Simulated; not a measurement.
# MgB2C2 (Pnnm):V_C-H, thermodynamic levels from a 80-atom cell, part 2 of 3

Aim: at which Fermi levels does V_C-H in MgB2C2 (Pnnm) change its charge? The model is a cell of 80 host atoms with 1 C taken out and 1 H put in.

Place-levels on PBEsol runs: charge-transition levels and formation energies with image-charge correction and potential alignment at the atomic sites.

So far: Starting point; Charge states.

**3. Levels against the band edges, PBEsol**

A charged cell interacts with its images and the background, and its potential has another zero than the host's. place-levels removes the first by a point-charge model, screened by the static dielectric constant since the ions have relaxed around the charge, and the second by comparing potentials at atoms far from the defect.

The host is a run of the defect-free crystal in the same cutoffs, grids and k-points, so that basis and sampling errors cancel in part in the differences. Chemical potentials are energies per atom of C (diamond) and H (H2 molecule), run with the same functional and cutoff. Carbon is taken as diamond, which semilocal functionals can put about 0.1 eV an atom over graphite.

File levels.point.yaml:

```yaml
host:
  run: host.point.run
states: [q0_M1.point.run, qp1.point.run, qp1_M2.point.run, qp2_M1.point.run, qp3.point.run, qp3_M2.point.run, qp4_M1.point.run]
geometry_from:
  q0_M1.point.run: q0_M1.relax.run
  qp1.point.run: qp1.relax.run
  qp1_M2.point.run: qp1_M2.relax.run
  qp2_M1.point.run: qp2_M1.relax.run
  qp3.point.run: qp3.relax.run
  qp3_M2.point.run: qp3_M2.relax.run
  qp4_M1.point.run: qp4_M1.relax.run
  host.point.run: host.relax.run
chemical_potentials:
  C:
    energy: -246.667945
    dataset: <sha256 of the dataset>
  H:
    energy: -15.609288
    dataset: "<sha256 of the dataset>"
```

Run with:

```bash
dft place-levels levels.point.yaml -- --threads 4 --pin off --max-ram 6594MiB
```

Numbers of over 12 decimals in the logs are rounded to 6 here.

Output:

```text
[... repeated set-up lines and file paths are left out, and long positions are rounded to six places ...]
(+4/+3) 0.072 eV beneath the valence edge (-0.454 eV without the band-filling correction), in the valence band; not on the lower envelope
(+3/+2) 0.152 eV beneath the valence edge, in the valence band; not on the lower envelope
(+2/+1) 0.420 eV beneath the valence edge, in the valence band; not on the lower envelope
(+1/0) 0.876 eV above the valence edge, 0.416 eV under the conduction edge
(+4/+1) 0.215 eV beneath the valence edge (-0.342 eV without the band-filling correction), in the valence band: charges between them are lowest nowhere
formation energy of charge +4: +3.263 eV with the Fermi level at the valence edge
formation energy of charge +3: +3.191 eV with the Fermi level at the valence edge
formation energy of charge +2: +3.039 eV with the Fermi level at the valence edge
formation energy of charge +1: +2.619 eV with the Fermi level at the valence edge
formation energy of charge 0: +3.495 eV with the Fermi level at the valence edge
  edges by pbesol of host.levels_from (<dir>), its mesh sampled to repeats of 8.53 Å (the valence edge -0.000 eV and the conduction edge -0.013 eV from those of the host's own run), gap 1.292 eV; the host is sampled to repeats of 8.53 Å
  the defect's cells are sampled to repeats of 8.53 Å, like sampling
  charge +4: -43182.5143 eV with its correction of +1.205 eV, at epsilon [15.98, 10.31, 13.23], aligned at sites: -0.3815 eV, mean over 43 atomic sites at or beyond 4.26 Å from the host's site at [0.4992, 0.2840, 0.6250] by the defect at [0.4971, 0.2826, [...]
  charge +3: -43174.8596 eV with its correction of +1.052 eV, at epsilon [15.98, 10.31, 13.23], aligned at sites: -0.1613 eV, mean over 43 atomic sites at or beyond 4.26 Å from the host's site at [0.4992, 0.2840, 0.6250] by the defect at [0.4971, 0.2826, [...]
  charge +2: -43166.9028 eV with its correction of +0.395 eV, at epsilon [15.98, 10.31, 13.23], aligned at sites: -0.1437 eV, mean over 43 atomic sites at or beyond 4.26 Å from the host's site at [0.4992, 0.2840, 0.6250] by the defect at [0.4971, 0.2826, [...]
  charge +1: -43159.2137 eV with its correction of +0.078 eV, at epsilon [15.98, 10.31, 13.23], aligned at sites: -0.0926 eV, mean over 43 atomic sites at or beyond 4.26 Å from the host's site at [0.4992, 0.2840, 0.6250] by the defect at [0.4971, 0.2826, [...]
  charge 0: +0.000 eV for its dipole among its images, +0.112 omitted
  charge +3: states[5] (qp3_M2.point.run) stands 0.240 eV higher, with a moment of 2.00 μB against 0.00
  charge +1: states[2] (qp1_M2.point.run) stands 0.975 eV higher, with a moment of 2.00 μB against 0.00
  of states[6] (qp4_M1.point.run): how wide its charge is, is not read beside other atoms or cores, and a band state would take no correction. [...]
  of states[4] (qp3.point.run): how wide its charge is, is not read beside other atoms or cores, and a band state would take no correction. [...]
  of states[3] (qp2_M1.point.run): how wide its charge is, is not read beside other atoms or cores, and a band state would take no correction. [...]
  of states[1] (qp1.point.run): how wide its charge is, is not read beside other atoms or cores, and a band state would take no correction. [...]
  of states[0] (q0_M1.point.run): its only k-point is the zone centre, where a defect's energies can be off by tenths of an eV or more: see "From the zone centre to a mesh" in the quickstart; [...]
  of states[5] (qp3_M2.point.run): how wide its charge is, is not read beside other atoms or cores, and a band state would take no correction. [...]
  of states[2] (qp1_M2.point.run): how wide its charge is, is not read beside other atoms or cores, and a band state would take no correction. [...]
Finding the band edges on the unit cell
scf.lower_state_search is light: the run mostly follows only what its SCF or, in some runs, a test of equal spin channels shows. [...]
Engine: dft, x86_64-unknown-linux-gnu
Pseudopotentials: kind: paw
Pseudopotential: Mg, paw, valence charge 10, recommended cutoff 420 eV (normal), Mg.paw, content sha256 <sha256 of the dataset>
Pseudopotential: B, paw, valence charge 3, recommended cutoff 420 eV (normal), B.paw, content sha256 <sha256 of the dataset>
Pseudopotential: C, paw, valence charge 4, recommended cutoff 420 eV (normal), C.paw, content sha256 <sha256 of the dataset>
Functional definition: PBEsol
  name "PBEsol"
  cite "Perdew et al., Phys. Rev. Lett. 100, 136406 (2008) doi:10.1103/PhysRevLett.100.136406"
  cite "Perdew, Burke & Ernzerhof, Phys. Rev. Lett. 77, 3865 (1996) doi:10.1103/PhysRevLett.77.3865"
  parent pbesol
  exchange = pbesol_x
  correlation = pbesol_c
Crystal: 20 atoms, lattice volume = 183.152 Å³
Basis set: ecut = 420 eV, 3581 PW (Γ), exchange–correlation on 120×120×40 points (8 copies of the dense FFT grid, shifted against one another)
Bands: 68, of which v1, the nominal top of the filled ones, is band 48 counted from 1 (47 counted from 0)
Symmetry: 16 space group operations
Space group: Pnnm (ITA 58), of the structure as read, at distance tolerance 5.7e-5 Å
k-points: 3 of 4
Non-local potential: Mg, projectors of the file, l = 0: 3, l = 1: 2, l = 2: 1
Non-local potential: B, projectors of the file, l = 0: 2, l = 1: 2, l = 2: 1
Non-local potential: C, projectors of the file, l = 0: 2, l = 1: 2, l = 2: 1
PAW form: soft (Blöchl's): semilocal exchange-correlation on the pseudo side does not see the compensation charge
PAW frozen core: Mg, regenerated for the run's functional, and the local potential with it (the file was generated under x = pbe(κ = 0.804, μ = 0.219515), c = pbe(β = 0.066725))
PAW frozen core: B, regenerated for the run's functional, and the local potential with it (the file was generated under x = pbe(κ = 0.804, μ = 0.219515), c = pbe(β = 0.066725))
PAW frozen core: C, regenerated for the run's functional, and the local potential with it (the file was generated under x = pbe(κ = 0.804, μ = 0.219515), c = pbe(β = 0.066725))
PAW one-centre angular grid: Mg, 110 points (default); XC on 64 Gauss nodes
PAW one-centre angular grid: B, 110 points (default); XC on 64 Gauss nodes
PAW one-centre angular grid: C, 110 points (default); XC on 64 Gauss nodes
Initial density: superposition of atomic densities (neutral atoms: chi_scale 0, normalization atom), corrected by the library's trained network
Initial wavefunctions: pseudopotential atomic-orbital guess
Functional: x = pbesol(κ = 0.804, μ = 0.123457), c = pbesol(β = 0.046)
SCF iter   1: F=—  HF=-10846.213377 eV  |F-HF|=—  |Δ(HF+E_count)|=         —  Δρ=7.12e-3  dr2=7.41e-2  ethr=1.77e-3  ⟨swp⟩=5.0  Hψ=754  notcnv=0  defer=51
all-band conjugate gradients solve this SCF's bands
preconditioner: auto → Resta (q_TF=auto, 2.450 Å⁻¹)  ε∞=4.2  [insulator: Δε(μ)=1.296 eV  Ē_g=12.275 eV  n_scr=48 (ndim 8)  ℏωp=22.0 eV  f_vac=0.004  ε∞_Penn≈4.2]
SCF iter   2: F=—  HF=-10846.201029 eV  |F-HF|=—  |Δ(HF+E_count)|=   1.23e-2  Δρ=3.98e-3  dr2=2.54e-2  ethr=7.72e-5  ⟨swp⟩=2.0  Hψ=241  notcnv=0  defer=54
SCF iter   3: F=—  HF=-10846.195710 eV  |F-HF|=—  |Δ(HF+E_count)|=   5.32e-3  Δρ=4.22e-4  dr2=2.05e-4  ethr=2.64e-5  ⟨swp⟩=2.0  Hψ=246  notcnv=0  defer=54
SCF iter   4: F=—  HF=-10846.195699 eV  |F-HF|=—  |Δ(HF+E_count)|=   1.10e-5  Δρ=1.21e-4  dr2=2.56e-5  ethr=2.13e-7  ⟨swp⟩=2.0  Hψ=312  notcnv=0  defer=52
SCF iter   5: F=—  HF=-10846.195647 eV  |F-HF|=—  |Δ(HF+E_count)|=   5.15e-5  Δρ=3.38e-5  dr2=1.87e-6  ethr=2.67e-8  ⟨swp⟩=2.0  Hψ=262  notcnv=0  defer=42
SCF iter   6: F=—  HF=-10846.195648 eV  |F-HF|=—  |Δ(HF+E_count)|=   3.30e-7  Δρ=9.47e-6  dr2=1.71e-7  ethr=1.95e-9  ⟨swp⟩=2.0  Hψ=262  notcnv=0  defer=42
SCF iter   7: F=-10846.195648 eV  HF=-10846.195648 eV  |F-HF|=2.71e-9  |Δ(HF+E_count)|=   9.16e-8  Δρ=1.81e-6  dr2=7.89e-9  ethr=1.04e-10  ⟨swp⟩=11.3  Hψ=876  notcnv=0
SCF 1 converged in 7 iterations: F = -10846.195648 eV  dr2 = 7.89e-9
  greatest PAW one-centre occupation: 1.000 electrons in one spin orbital (limit 2), on the Mg atom at site 3 (counted from 0), in its partial waves of l = 0
NSCF: frozen V_eff on 52 k-points
NSCF: frozen V_eff on 52 k-points
[...]
SCF converged after 7 iterations
Free energy (F): -10846.195648 eV
Harris-Foulkes:  -10846.195648 eV  (|F-HF|=2.71e-9)
Internal energy: -10846.195648 eV  (E = F + TS)
E sigma→0 (E₀):  -10846.195648 eV
Fermi energy:    8.108805 eV
--- Per-component energies (eV) ---
  E_band       = -1215.591055
  E_kinetic    = 1424.477968
  E_local      = -7549.023952  (includes V_loc(G=0)·N_el)
  E_nonlocal   = 692.437243
  E_hartree    = 2665.372414
  E_xc         = -759.318736
  E_vxc        = -937.628374  (∫ρ·V_xc dr)
  E_paw        = -2488.261966  (= ΣΔE_a)
  E_vpaw       = -176.602320  (= ΣTr[D̂ρ^β])
  E_aug_tail   = 0.000032  (compensation charges beyond the density's cutoff)
  E_ewald      = -4832.400592
  E_core_change = 0.521941  (= ΣΔE_core)
  E_smearing   = -0.000000  (= −TS)
  E_closure    = -0.000000  (closes the sum)
  Σ components = -10846.195648   (vs F -10846.195648, Δ=0.00e0)
  [band-id]    e_kinetic+e_local+e_nonlocal+2·e_hartree+e_vxc+e_vpaw+e_augmentation_tail = -1215.594575   (vs E_band -1215.591055, Δ=-3.52e-3)
--- Band table (eV) ---
  k-point 0: bands = ["-66.7304", "-66.7304", "-66.7304", "-66.7304", [... 60 left out ...] "16.2111", "16.3289", "16.3289", "16.5955"]
  k-point 1: bands = ["-66.7267", "-66.7267", "-66.7267", "-66.7267", [... 60 left out ...] "16.8221", "17.6158", "17.6158", "17.6738"]
  [... further k-points left out ...]
  band table: 68 of 68 bands, residual norms ≤ 1.0e-3 eV; checked for missing levels (by up to 7 random probe vectors, on a GPU possibly others besides, in at most 1 round, or by a solve in the whole basis): settled at every k-point
Analysis tables were printed to stdout; those that stand in <dir> are files there too
```

It took 23 s on 4 threads of Intel Xeon Platinum 8375C at 2.90GHz (Ice Lake), shared host.

The column dr2 measures how far the density is from self-consistency, as an energy; F and HF (Harris–Foulkes) agree once it is small.

Under PBEsol the gap is 1.29 eV, (+4/+3) -0.07 (outside the gap) (with band filling), (+3/+2) -0.15 (outside the gap), (+2/+1) -0.42 (outside the gap), (+1/0) 0.88 eV.

Levels between the charges placed, in eV above the valence top:

```tsv
	gap (eV)	(+4/+3)	(+3/+2)	(+2/+1)	(+1/0)
PBEsol	1.29	-0.07	-0.15	-0.42	0.88
```

Corrections by state:

```tsv
charge	moment (μB)	image terms and alignment (eV)	band filling (eV)	ε used	over the lowest of its charge, as the program ranks them, band filling apart (eV)
+4	1.0	1.205	-0.382	principal values (10.31, 13.23, 15.98)	0.000
+3	0.0	1.052	-	principal values (10.31, 13.23, 15.98)	0.000
+2	1.0	0.395	-	principal values (10.31, 13.23, 15.98)	0.000
+1	0.0	0.078	-	principal values (10.31, 13.23, 15.98)	0.000
0	1.0	0.000	-	-	0.000
+3	2.0	0.452	-	principal values (10.31, 13.23, 15.98)	0.240
+1	2.0	0.090	-	principal values (10.31, 13.23, 15.98)	0.975
```

From the program's caveats on the states, each cut to its opening words:

- charge +4 (1 μB), +3, +2 (1 μB), +1, +3 (2 μB), +1 (2 μB): how wide its charge is, is not read beside other atoms or cores, and a band state would take no correction
- charge +4 (1 μB), +3, +2 (1 μB), +1, 0 (1 μB), +3 (2 μB), +1 (2 μB): its only k-point is the zone centre, where a defect's energies can be off by tenths of an eV or more
- charge +4 (1 μB): a band-filling correction moves a carrier to the host's band edge, which changes its energy by -0.382 eV
- charge +4 (1 μB): the far atoms show a dipole or second moment of the defect's charge, for which the correction takes or leaves out 0.224 eV: further moments aren't read, and [...]
- charge +4 (1 μB): its displacements don't fall off away from the defect: farther atoms stand 0.043 Å off the host's places
- charge +4 (1 μB), +3 (2 μB): flagged: stability check not made
- charge +3: the far atoms show a dipole or second moment of the defect's charge, for which the correction takes or leaves out 0.079 eV: further moments aren't read, and [...]
- charge +3: its displacements don't fall off away from the defect: farther atoms stand 0.033 Å off the host's places
- charge +2 (1 μB): its displacements don't fall off away from the defect: farther atoms stand 0.024 Å off the host's places
- charge +1: the far atoms show a dipole or second moment of the defect's charge, for which the correction takes or leaves out 0.094 eV: further moments aren't read, and [...]
- charge +1: its displacements don't fall off away from the defect: farther atoms stand 0.023 Å off the host's places
- charge 0 (1 μB): the far atoms show a dipole or second moment of the defect's charge, for which the correction takes or leaves out 0.112 eV: further moments aren't read, and [...]
- charge 0 (1 μB): its displacements don't fall off away from the defect: farther atoms stand 0.022 Å off the host's places
- charge +3 (2 μB): the far atoms show a dipole or second moment of the defect's charge, for which the correction takes or leaves out 0.179 eV: further moments aren't read, and [...]

Chemical potentials of the elements' reference phases, run alike. Formation energies (elemental references), with the Fermi level at the valence top and at the conduction bottom (gap 1.29 eV):

```tsv
charge	at valence top (eV)	at conduction bottom (eV)	correction included (eV)
+4	3.26	8.43	0.82
+3	3.19	7.07	1.05
+2	3.04	5.62	0.40
+1	2.62	3.91	0.08
0	3.50	3.50	0.00
```

Fermi level (eV), lowest formation energy (eV) and a bar from the least value:
```
     0.00       2.62 
     0.12       2.74 ####
     0.23       2.85 ########
     0.35       2.97 ############
     0.47       3.09 ################
     0.59       3.21 ####################
     0.71       3.32 ########################
     0.82       3.44 ############################
     0.94       3.50 ##############################
     1.06       3.50 ##############################
     1.17       3.50 ##############################
     1.29       3.50 ##############################
```

(Continued in part 3 of 3.)

[Logs are printed without paths, hosts, clocks, repeated set-up lines and the standing remarks that a program may print on its own settings, such as how far it seeks lower states.]

[Hosts, paths, dates, database ids (printed as entryN), source tags and the programs' standing remarks are cut or masked in the printed files.]

[Where a table of states has a column of steps, it counts the stored structures, which are thinned; the runs took as many ionic steps or more.]

[A defect's name tells the site on which it was built; relaxed atoms can leave that site.]

[For some hosts the program warned that the k-mesh of the response run may be too coarse for force constants and the static dielectric constant; such warnings are not shown here.]
